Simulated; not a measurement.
# MnSe: exchange against the Hubbard U, a fit and a prediction

How does one exchange coupling of MnSe follow the Hubbard U? One row of the series is withheld as a test of the fit.

Calculated with an electronic-structure code; PBEsol with U = 4 eV on Mn d; plane-wave spin-polarised DFT, collinear, default PAW files, exchange couplings from one run's states.

The database entry behind the starting cell differs from later determinations by our own check (about 0.4 % short), so it need not match the best structure at ambient conditions.

## (1) Set-up

The structure is cubic, space group Fm-3m (No. 225). Conventional cell: a = 5.440 Å, b = 5.440 Å, c = 5.440 Å, α = 90.00°, β = 90.00°, γ = 90.00°. Mn has 6 Se at 2.72 Å nearest. Nearest to Se lie 6 Mn at 2.72 Å. Farther neighbours and most contacts between anions are not listed.

## (2) The reference run

Input file input.yaml:

```yaml
crystal:
  lattice:
    - [0.0, 2.72, 2.72]
    - [2.72, 0.0, 2.72]
    - [5.44, 5.44, 0.0]
  atoms:
    - { symbol: Mn, position: [0.0, 0.0, 0.0], spin: 4.5 }
    - { symbol: Mn, position: [0.0, 0.0, 0.5], spin: -4.5 }
    - { symbol: Se, position: [0.5, 0.5, 0.25] }
    - { symbol: Se, position: [0.5, 0.5, 0.75] }
magnetization:
  spin_polarized: true
kpoints:
  mp_grid: { grid: [8, 8, 4] }
  band_path:
    path:
      - [0.0, 0.0, 0.0]
      - [0.0, 0.0, -0.5]
      - [0.3125, 0.625, 0.125]
      - [0.3125, 0.6875, 0.5]
      - [0.5, 0.5, 0.5]
      - [0.0, 0.0, 0.0]
      - [0.34375, 0.6875, 0.6875]
    npoints: 11
hamiltonian:
  xc: pbesol
  hubbard:
    sites: [{ species: Mn, l: d, u_eff: 4.0, starting_ns: occupation_matrices }]
    projectors: ortho-atomic
scf:
  occupations: { method: fermi_dirac, width: 0.1 }
  lower_state_search: "off"
output:
  write_bands: true
  eigenstates:
    nscf_kmesh: { grid: [10, 10, 5] }
    top_band: c46
    exchange_couplings: { magnetic: [{ species: Mn }] }
checkpoint:
  read: ground.run
```

Command:

```sh
> dft run input.yaml --threads 4 --pin off --max-ram 8192MiB --backend cpu --events-out ev --progress --plain --runs-dir out
```

Numbers of over 12 decimals in the logs are rounded to 6 here.

The program printed:

```text
hamiltonian.hubbard.sites[].starting_ns: atoms 0, 1 take their starting occupation matrices from occupation_matrices, whose run converged
Engine: dft, aarch64-unknown-linux-gnu
Pseudopotentials: kind: paw
Pseudopotential: Mn, paw, valence charge 15, recommended cutoff 420 eV (normal), Mn.paw
Pseudopotential: Se, paw, valence charge 16, recommended cutoff 420 eV (normal), Se.paw
[...]
k-point 1 ↑: bands = [... 27 lower, 9.1975, 9.1975, 10.2261, 10.2261, 13.0857, 13.2561, 13.2561, 13.6379, ... 8 higher]
  k-point 2 ↑: bands = [... 27 lower, 9.0177, 9.0177, 10.4545, 10.4545, 12.9703, 13.1901, 13.1901, 13.8513, ... 8 higher]
  k-point 34 ↓: bands = [... 27 lower, 6.9946, 7.4255, 8.6590, 9.0719, 12.7190, 13.4923, 13.5719, 13.7783, ... 8 higher]
Occupation matrices written to <dir>
[key lines of the parts left out:]
SCF converged after 2 iterations
Magnetization: 0.0000 μB (31.0000 up, 31.0000 down)
Free energy (F): -18585.269561 eV
Fermi energy:    11.146031 eV
```

The job ended after 7.5 min (4 threads of Arm Neoverse V1, shared host; peak memory 2 GiB).

The state is antiferromagnetic, the couplings are taken by the formula for constrained moments, and E = −Σ J_ij e_i·e_j over ordered pairs of unit vectors. The series follows the Mn–Mn pairs at 5.44 Å that are the strongest in this run. The other runs read the same saved state with another U_eff and converge it again.

## (3) The series

| U (eV) | J (meV) | mean-field temperature (K) | largest moment (μB) | cheapest rotation on the mesh | gap |
| --- | --- | --- | --- | --- | --- |
| 0 | -5.46 | 223 | 4.19 | not negative | open |
| 2.4 | ? | ? | ? | ? | ? |
| 4 | -1.851 | 59.7 | 4.46 | not negative | open |
| 5.6 | -0.6169 | 23.7 | 4.53 | negative | open |

The cheapest rotation is the lowest energy of a small turn of the moments; a negative one marks a state that is not the lowest by its couplings. Wanted: J at U = 2.4 eV.

## (4) The fit

As a first guess: antiferromagnetic exchange by virtual hops, direct or through an anion, goes as t²/(U + Δ) in its simplest form, with a hopping t and an offset Δ that U does not change. Then 1/|J| is a straight line in U: 1/|J| = a + b U.

| x = U | y = 1/\|J\| | x − x̄ | y − ȳ | fit |
| --- | --- | --- | --- | --- |
| 0 | 0.1832 | -3.20 | -0.598 | 0.06290 |
| 4 | 0.5402 | 0.800 | -0.241 | 0.9611 |
| 5.6 | 1.621 | 2.4 | 0.840 | 1.320 |

With x̄ = 3.200 and ȳ = 0.7815, least squares gives b = Σ(x − x̄)(y − ȳ)/Σ(x − x̄)² = 0.2246 and a = ȳ − b x̄ = 0.06290. At x = 2.4 the line gives y = 0.6018, so J = -1.66 meV.

## (5) Results

* J predicted by the fit: -1.66 meV
* J of the withheld run: -3.35 meV
* mean-field temperature of the withheld run: 125 K
* largest moment of the withheld run: 4.38 μB
* its cheapest rotation and gap: negative, open

In words: The fit predicts -1.66 meV, and the withheld run gave -3.35 meV: a miss of 50 %. The line holds the rows used within 192 % of J, so this law does not describe the series. No offset Δ is read from this fit. A straight line in J itself holds these rows as well or better (within 11 %), so the series does not single out the hopping form. In 3 of the 4 runs the program gave no Tyablikov temperature (mean unsettled and state not lowest). Where the cheapest rotation is negative the state is not the lowest by its own couplings, or nearly so, and the mean-field temperature can be that of another order; the fit is made on J alone.

Caveats: Leaving out the upper third of the empty bands moves the rigid couplings by up to 29 % in these runs, a measure of how firm the rows are. Temperatures are mean-field values for classical spins, which lie above the model's own transition. Against total energies, these couplings put the other orders at 21 meV («antiferro q=(0,1/2,1/2) +−», self-consistent 28) and 28 meV («ferro +», self-consistent 38) a magnetic atom above «antiferro q=(0,0,1/2) +−» (free energies at a smearing of 0.1 eV; pairs out to 10.9 Å, the last 1 Å of which moves the sums by up to 0.051 meV; q in fractions of the reciprocal vectors of the smallest cell). The cell is a database entry; whether it is the phase that this substance takes at low temperature was not checked, so the results belong to this structure alone. The program's own search for lower states was off in the run that this rests on.

[Logs and program files are shortened in this print: banners, set-up blocks, solver, clock and traceback lines can be left out without a mark of their own.]

[Logs are printed without paths, hosts, clocks, repeated set-up lines and the standing remarks that a program may print on its own settings, such as how far it seeks lower states.]

[Hosts, paths, dates, database ids (printed as entryN), source tags and the programs' standing remarks are cut or masked in the printed files.]

[Where a cell is said to come from a database of computed structures, the database is the Materials Project.]
